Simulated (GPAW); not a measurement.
# CuI (P4/nmm): G0W0 on several meshes in GPAW

Wanted: mesh dependence and cost of G0W0 for CuI (P4/nmm).

Main program and level: GPAW 26.7.0; LDA and many-body steps on it, plane waves.

**1. The structure**

It takes space group P4/nmm (No. 129, tetragonal). The conventional cell has a = 4.090 Å, b = 4.090 Å, c = 6.551 Å, α = 90.00°, β = 90.00°, γ = 90.00°. Cu has 4 I at 2.65 Å and 4 Cu at 2.89 Å nearest. I has 4 Cu at 2.65 Å nearest. Farther neighbours and most contacts between anions are not listed.

Structure file:

```
Cu I
1.0
     4.09020    0.00000    0.00000
     0.00000    4.09020    0.00000
     0.00000    0.00000    6.55146
Cu I
2 2
Direct
  0.50000 0.50000 0.00000
  0.00000 0.00000 0.00000
  0.50000 0.00000 0.25697
  0.00000 0.50000 0.74303
```

The cell and positions are those that the Materials Project relaxed with its own functionals (PBE, PBE+U or r2SCAN), kept fixed. This is not the form that CuI usually takes at ambient conditions. Spin-orbit coupling is left out unless a step names it.

**2. Empty states on the mesh, 4×4×2 mesh, 258 bands**

This step: GPAW 26.7.0; DFT, LDA, plane waves, PAW.

The sums over transitions need many empty states on a uniform mesh; this step solves for them.

run.py

```python
import json
import numpy as np
from gpaw.mpi import world
from gpaw import GPAW

calc = GPAW('gs.gpw').fixed_density(kpts={'size': (4, 4, 2), 'gamma': True},
    nbands=301,
    convergence={'bands': 258},
    txt='nscf.txt')
calc.write('full.gpw', mode='all')
res = {}
kpts = calc.get_ibz_k_points()
res['kpts'] = kpts
res['eigenvalues'] = [calc.get_eigenvalues(kpt=k) for k in range(len(kpts))]
res['n_electrons'] = calc.get_number_of_electrons()

if world.rank == 0:
    with open('result.json', 'w') as f:
        json.dump(res, f, default=lambda x: x.tolist())
```

The run is started by

```
$ mpirun -n 4 gpaw python run.py
```

Numbers of over 12 decimals in the logs are rounded to 6 here.

Output:

```text
Diagonalizing LCAO Hamiltonian
Converting LCAO to pw mode
convergence criteria:
- Maximum integral of absolute [eigenst]ate change: 4e-08 eV^2 / valence electron
maximum number of iterations: 100

SCF iterations
|iter     |     time |      energy | eigst |  dens |
|iter:   1|  |             | +4.59 |       |
|iter:   2|  |             | +3.36 |       |
|iter:   3|  |             | +2.28 |       |
[...]
|iter:  17|  |             | -6.97 |       |
|iter:  18|  |             | -7.23 |       |
|iter:  19|  |             | -7.58c|       |
SCF steps: 19
  __  _  _
 | _ |_)|_||  |
 |__||  | ||/\| - 26.7.0

Input parameters:
  mode=PW(ecut=600.0),
  convergence={'bands': 258},
  gpts=array([24, 24, 40]),
  kpts=MonkhorstPack(size=(4, 4, 2), gamma=True),
  maxiter=100,
  nbands=301,
  occupations=Occupations(name='fermi-dirac', width=0.001, fixmagmom=False),
  parallel={},
  xc=XC(name='LDA')
# Writing to full.gpw (mode='all')
  [... matrices ...]

timing:  # [seconds]
  Total: 0.075  # ━━━━━━━━━━━━━━━━━━━━━━━━━━━━━━━━━━━━━━━━━━━━━━━━━━━━━━━━━━━
```

Run time: 2.2 min. Hardware: 4 MPI ranks of Arm Neoverse V2, shared host; peak memory 1.2 GiB; 8.9 min of CPU time.

Numbers from this step:

* gap: 1.411 eV
* k of the valence top: 0, 0, 0
* k of the conduction bottom: 0, 0, 0
* least direct gap: 1.411 eV
* k points computed: 12
* lowest point of the top converged band, above the valence top: 89.8778 eV

On this mesh the gap is 1.411 eV.

**3. 4×4×2**

Now the one-shot GW correction: screening in the RPA, then the self-energy of the levels asked for.

This step: G0W0 on LDA, plane waves, PAW.

run.py

```python
import json
import numpy as np
from gpaw.mpi import world
from gpaw.response.g0w0 import G0W0

gw = G0W0('full.gpw',
    filename='gw',
    kpts=[0],
    bands=(16, 20),
    ecut=60,
    nbands=115,
    integrate_gamma='WS',
    ppa=True)
gw.calculate()
res = {mode: {k: v for k, v in r.items() if k != 'sigma_eskwn'}
       for mode, r in gw.all_results.items()}

if world.rank == 0:
    with open('result.json', 'w') as f:
        json.dump(res, f, default=lambda x: x.tolist())
```

The run is started by

```
$ mpirun -n 4 gpaw python run.py
```

Output:

```text
Using integrator: PointIntegrator
FrequencyGridDescriptor(from 0.000+0.000j to 0.000+27.211j eV, 2 points)
Nonperiodic BCs:  [False False False]
Using integrator: PointIntegrator
FrequencyGridDescriptor(from 0.000+0.000j to 0.000+27.211j eV, 2 points)
Nonperiodic BCs:  [False False False]
  ___  _ _ _
 |   || | | |
 | | || | | |
 |__ ||_____|
 |___|

BZ k-points: Symmetries present (total): 8

  [... matrices ...]
32 k-points: 4 x 4 x 2 Monkhorst-Pack grid + [1/8,1/8,1/4]
12 k-points in the irreducible part of the Brillouin zone
       k-points in crystal coordinates                weights
   0:     0.00000000    0.00000000    0.00000000          1/32
   1:     0.00000000    0.00000000    0.50000000          1/32
   2:     0.25000000    0.00000000    0.00000000          4/32
   3:     0.25000000    0.00000000    0.50000000          4/32
   4:     0.25000000    0.25000000    0.00000000          4/32
   5:     0.25000000    0.25000000    0.50000000          4/32
   6:     0.50000000    0.00000000    0.00000000          2/32
   7:     0.50000000    0.00000000    0.50000000          2/32
   8:     0.50000000    0.25000000    0.00000000          4/32
   9:     0.50000000    0.25000000    0.50000000          4/32
          ...
  11:     0.50000000    0.50000000    0.50000000          1/32

Distributing spins, k-points and bands (1 x 1 x 4) over 4 processes
Number of blocks: 1

Quasi particle states:
k-points (IBZ indices): [0]
Band range: (16, 20)
  [... matrices ...]
Computational parameters:
Plane wave cut-off: 60 eV
Number of bands: 115
Coulomb cutoff: None
Broadening: 0.1 eV

fxc modes: GW
Kernel: RPA
Using Godby-Needs plasmon-pole approximation:
  Fitting energy: i*E0, E0 = 1.000 Hartree
Summing all q:

Calculating screened Coulomb potential
No Coulomb truncation
FrequencyGridDescriptor(from 0.000+0.000j to 0.000+27.211j eV, 2 points)
Removing empty qpoint cache files...

Calculating chi0 body with:
    Ground state adapter containing:
    Number of spins: 1
    Number of kpoints: 32
    Number of irreducible kpoints: 12
    Number of completely occupied states: 18
    Number of partially occupied states: 18
    Occupied states memory: 6.328125 M / cpu

    Linear response parametrization:
    q_c: [0.0, 0.0, 0.0]
    Number of frequency points: 2
    Planewave cutoff: 60.0
    Number of bands: 115
    Number of planewaves: 125
    Broadening (eta): 1e-06
    comm.size: 4
    kncomm.size: 4
    blockcomm.size: 1

    Memory estimate of potentially large arrays:
        chi0_wGG: 0.476837 M / cpu
Integrating chi0 body.

Symmetries of q_c:
    Direct symmetries (Uq -> q): 8
    Indirect symmetries (TUq -> q): 8
In total 16 allowed symmetries.

  [... matrices ...]
12 groups of equivalent kpoints. 62.5% reduction.

Integral kind: response function
Integrating chi0 head and wings.

Symmetries of q_c:
    Direct symmetries (Uq -> q): 8
    Indirect symmetries (TUq -> q): 8
In total 16 allowed symmetries.

  [... matrices ...]
12 groups of equivalent kpoints. 62.5% reduction.

Integral kind: response function wings

Calculating chi0 body with:
    Ground state adapter containing:
    Number of spins: 1
    Number of kpoints: 32
    Number of irreducible kpoints: 12
    Number of completely occupied states: 18
    Number of partially occupied states: 18
    Occupied states memory: 6.328125 M / cpu

    Linear response parametrization:
[... the further q-points ...]

Results:
f:      Occupation numbers
eps:     KS-eigenvalues [eV]
vxc:     KS vxc [eV]
exx:     Exact exchange [eV]
sigma:   Self-energies [eV]
dsigma:  Self-energy derivatives
Z:       Renormalization factors
qp:      QP-energies [eV]

k-point 0 (0): (0.000, 0.000, 0.000)                GW
band       f     eps     vxc     exx   sigma  dsigma       Z      qp
                                                                   GW
  16   1.000   4.101 -27.585 -32.602   4.452  -0.313   0.762   3.670
  17   1.000   4.101 -27.585 -32.602   4.452  -0.313   0.762   3.670
  18   0.000   5.512 -12.605  -8.031  -3.322  -0.221   0.819   6.536
  19   0.000   7.092 -16.229 -11.748  -3.206  -0.249   0.801   8.113
```

Run time: 39 s. Hardware: 4 MPI ranks; peak memory 1.3 GiB.

Numbers from this step:

```yaml
g0w0_gap_on_the_points_computed: 2.867 eV
least_direct_g0w0_gap_on_the_computed_points: 2.867 eV
z_at_the_valence_top: 0.7618
z_at_the_conduction_bottom: 0.8188
starting_gap_on_the_mesh: 1.411 eV
k_of_the_valence_top: 0, 0, 0
k_of_the_conduction_bottom: 0, 0, 0
```

The gap on the mesh goes from 1.41 eV to 2.87 eV, a correction of +1.46 eV.

**4. Empty states on the mesh, 2×2×1 mesh, 125 bands**

This step: DFT, LDA, plane waves, PAW.

run.py

```python
import json
import numpy as np
from gpaw.mpi import world
from gpaw import GPAW

calc = GPAW('gs.gpw').fixed_density(kpts={'size': (2, 2, 1), 'gamma': True},
    nbands=145,
    convergence={'bands': 125},
    txt='nscf.txt')
calc.write('full.gpw', mode='all')
res = {}
kpts = calc.get_ibz_k_points()
res['kpts'] = kpts
res['eigenvalues'] = [calc.get_eigenvalues(kpt=k) for k in range(len(kpts))]
res['n_electrons'] = calc.get_number_of_electrons()

if world.rank == 0:
    with open('result.json', 'w') as f:
        json.dump(res, f, default=lambda x: x.tolist())
```

The run is started by

```
$ mpirun -n 4 gpaw python run.py
```

Output:

```text
Diagonalizing LCAO Hamiltonian
Converting LCAO to pw mode
convergence criteria:
- Maximum integral of absolute [eigenst]ate change: 4e-08 eV^2 / valence electron
maximum number of iterations: 100

SCF iterations
|iter     |     time |      energy | eigst |  dens |
|iter:   1|  |             | +4.20 |       |
|iter:   2|  |             | +2.86 |       |
|iter:   3|  |             | +1.78 |       |
[...]
|iter:  13|  |             | -6.89 |       |
|iter:  14|  |             | -7.21 |       |
|iter:  15|  |             | -7.74c|       |
SCF steps: 15
  __  _  _
 | _ |_)|_||  |
 |__||  | ||/\| - 26.7.0

Input parameters:
  mode=PW(ecut=600.0),
  convergence={'bands': 125},
  gpts=array([24, 24, 40]),
  kpts=MonkhorstPack(size=(2, 2, 1), gamma=True),
  maxiter=100,
  nbands=145,
  occupations=Occupations(name='fermi-dirac', width=0.001, fixmagmom=False),
  parallel={},
  xc=XC(name='LDA')
# Writing to full.gpw (mode='all')
  [... matrices ...]

timing:  # [seconds]
  Total: 0.040  # ━━━━━━━━━━━━━━━━━━━━━━━━━━━━━━━━━━━━━━━━━━━━━━━━━━━━━━━━━━━
```

The job ended after 13 s (4 MPI ranks; peak memory 0.71 GiB).

This step gave:

```yaml
gap: 1.411 eV
k_of_the_valence_top: 0, 0, 0
k_of_the_conduction_bottom: 0, 0, 0
least_direct_gap: 1.411 eV
k_points_computed: 3
lowest_point_of_the_top_converged_band_above_the_valence_top: 50.5472 eV
```

On this mesh the gap is 1.411 eV.

**5. 2×2×1**

This step: G0W0 on LDA, plane waves, PAW.

run.py

```python
import json
import numpy as np
from gpaw.mpi import world
from gpaw.response.g0w0 import G0W0

gw = G0W0('full.gpw',
    filename='gw',
    kpts=[0],
    bands=(16, 20),
    ecut=60,
    nbands=115,
    integrate_gamma='WS',
    ppa=True)
gw.calculate()
res = {mode: {k: v for k, v in r.items() if k != 'sigma_eskwn'}
       for mode, r in gw.all_results.items()}

if world.rank == 0:
    with open('result.json', 'w') as f:
        json.dump(res, f, default=lambda x: x.tolist())
```

The run is started by

```
$ mpirun -n 4 gpaw python run.py
```

Output:

```text
Using integrator: PointIntegrator
FrequencyGridDescriptor(from 0.000+0.000j to 0.000+27.211j eV, 2 points)
Nonperiodic BCs:  [False False False]
Using integrator: PointIntegrator
FrequencyGridDescriptor(from 0.000+0.000j to 0.000+27.211j eV, 2 points)
Nonperiodic BCs:  [False False False]
  ___  _ _ _
 |   || | | |
 | | || | | |
 |__ ||_____|
 |___|

BZ k-points: Symmetries present (total): 8

  [... matrices ...]
4 k-points: 2 x 2 x 1 Monkhorst-Pack grid + [1/4,1/4,0.000000]
3 k-points in the irreducible part of the Brillouin zone
       k-points in crystal coordinates                weights
   0:     0.00000000    0.00000000    0.00000000          1/4
   1:     0.50000000    0.00000000    0.00000000          2/4
   2:     0.50000000    0.50000000    0.00000000          1/4

Distributing spins, k-points and bands (1 x 1 x 4) over 4 processes
Number of blocks: 1

Quasi particle states:
k-points (IBZ indices): [0]
Band range: (16, 20)
  [... matrices ...]
Computational parameters:
Plane wave cut-off: 60 eV
Number of bands: 115
Coulomb cutoff: None
Broadening: 0.1 eV

fxc modes: GW
Kernel: RPA
Using Godby-Needs plasmon-pole approximation:
  Fitting energy: i*E0, E0 = 1.000 Hartree
Summing all q:

Calculating screened Coulomb potential
No Coulomb truncation
FrequencyGridDescriptor(from 0.000+0.000j to 0.000+27.211j eV, 2 points)
Removing empty qpoint cache files...

Calculating chi0 body with:
    Ground state adapter containing:
    Number of spins: 1
    Number of kpoints: 4
    Number of irreducible kpoints: 3
    Number of completely occupied states: 18
    Number of partially occupied states: 18
    Occupied states memory: 6.328125 M / cpu

    Linear response parametrization:
    q_c: [0.0, 0.0, 0.0]
    Number of frequency points: 2
    Planewave cutoff: 60.0
    Number of bands: 115
    Number of planewaves: 125
    Broadening (eta): 1e-06
    comm.size: 4
    kncomm.size: 4
    blockcomm.size: 1

    Memory estimate of potentially large arrays:
        chi0_wGG: 0.476837 M / cpu
Integrating chi0 body.

Symmetries of q_c:
    Direct symmetries (Uq -> q): 8
    Indirect symmetries (TUq -> q): 8
In total 16 allowed symmetries.

  [... matrices ...]
3 groups of equivalent kpoints. 25.0% reduction.

Integral kind: response function
Integrating chi0 head and wings.

Symmetries of q_c:
    Direct symmetries (Uq -> q): 8
    Indirect symmetries (TUq -> q): 8
In total 16 allowed symmetries.

  [... matrices ...]
3 groups of equivalent kpoints. 25.0% reduction.

Integral kind: response function wings

Calculating chi0 body with:
    Ground state adapter containing:
    Number of spins: 1
    Number of kpoints: 4
    Number of irreducible kpoints: 3
    Number of completely occupied states: 18
    Number of partially occupied states: 18
    Occupied states memory: 6.328125 M / cpu

    Linear response parametrization:
[... the further q-points ...]

Results:
f:      Occupation numbers
eps:     KS-eigenvalues [eV]
vxc:     KS vxc [eV]
exx:     Exact exchange [eV]
sigma:   Self-energies [eV]
dsigma:  Self-energy derivatives
Z:       Renormalization factors
qp:      QP-energies [eV]

k-point 0 (0): (0.000, 0.000, 0.000)                GW
band       f     eps     vxc     exx   sigma  dsigma       Z      qp
                                                                   GW
  16   1.000   4.101 -27.585 -32.943   4.994  -0.337   0.748   3.828
  17   1.000   4.101 -27.585 -32.943   4.994  -0.337   0.748   3.828
  18   0.000   5.512 -12.605  -7.599  -3.899  -0.244   0.804   6.402
  19   0.000   7.092 -16.229 -11.316  -3.752  -0.273   0.786   8.004
```

Wall time 5.5 s (4 MPI ranks); peak memory 1.2 GiB; 22 s of CPU time.

This step gave:

- G0W0 gap on the points computed: 2.574 eV
- least direct G0W0 gap on the computed points: 2.574 eV
- Z at the valence top: 0.7478
- Z at the conduction bottom: 0.8041
- starting gap on the mesh: 1.411 eV
- k of the valence top: 0, 0, 0
- k of the conduction bottom: 0, 0, 0

Against G0W0 in GPAW (4×4×2 mesh, 115 bands, screening to 60 eV, Godby-Needs plasmon pole), the gap moves by −0.293 eV.

**6. Side by side**

Times are wall times on 4 MPI ranks of Arm Neoverse V2, shared host, good to a factor of about two.

```
  run   mesh  bands  screening cutoff (eV)  DFT gap (eV)  gap on the mesh (eV)  direct (eV)   time
4×4×2  4×4×2    115                     60         1.411                 2.867        2.867   39 s
2×2×1  2×2×1    115                     60         1.411                 2.574        2.574  5.5 s
```

**7. Results**

- 4×4×2: 2.867 eV
- 2×2×1: 2.574 eV
- known limits: not at the basis limit; d shell near the gap, gap tends to lie low; no spin-orbit coupling; coarse k mesh

What this shows: 2×2×1: −0.293 eV against 4×4×2. Bands and cutoff are finite, so the gap is not at the basis limit. The miss can reach some tenths of an eV and take either sign; the mesh is an error of its own. These stock PAW sets were not made for GW; the filled d or f shell of I lies in the frozen core, which bears on start and correction. In the G0W0 runs levels were corrected at 1 k point alone, so a gap called «on the mesh» is the least over those, and an edge elsewhere would be missed. The 4×4×2 mesh is coarse for this cell, which bears on the long-range parts of exchange and screening. Mesh or cutoff lie under what a gap needs, so these runs test behaviour and cost; their gaps are not to be quoted. A d shell, filled or nearly so, lies near the gap. One-shot GW converges very slowly in bands there, not always from below, and on a semilocal start the gap tends to come out low; starts rich in exact exchange can overshoot instead. The many-body steps are scalar-relativistic: spin-orbit coupling is not in them.

[Paths, hosts, dates, memory and timing lines, banners, echoed tables and standing remarks are left out of the program output.]

[Logs are printed without paths, hosts, clocks, repeated set-up lines and the standing remarks that a program may print on its own settings, such as how far it seeks lower states.]

[Runs of the session that timed out or met a known fault of the program may be left out.]

[Hosts, paths, dates, database ids (printed as entryN), source tags and the programs' standing remarks are cut or masked in the printed files.]
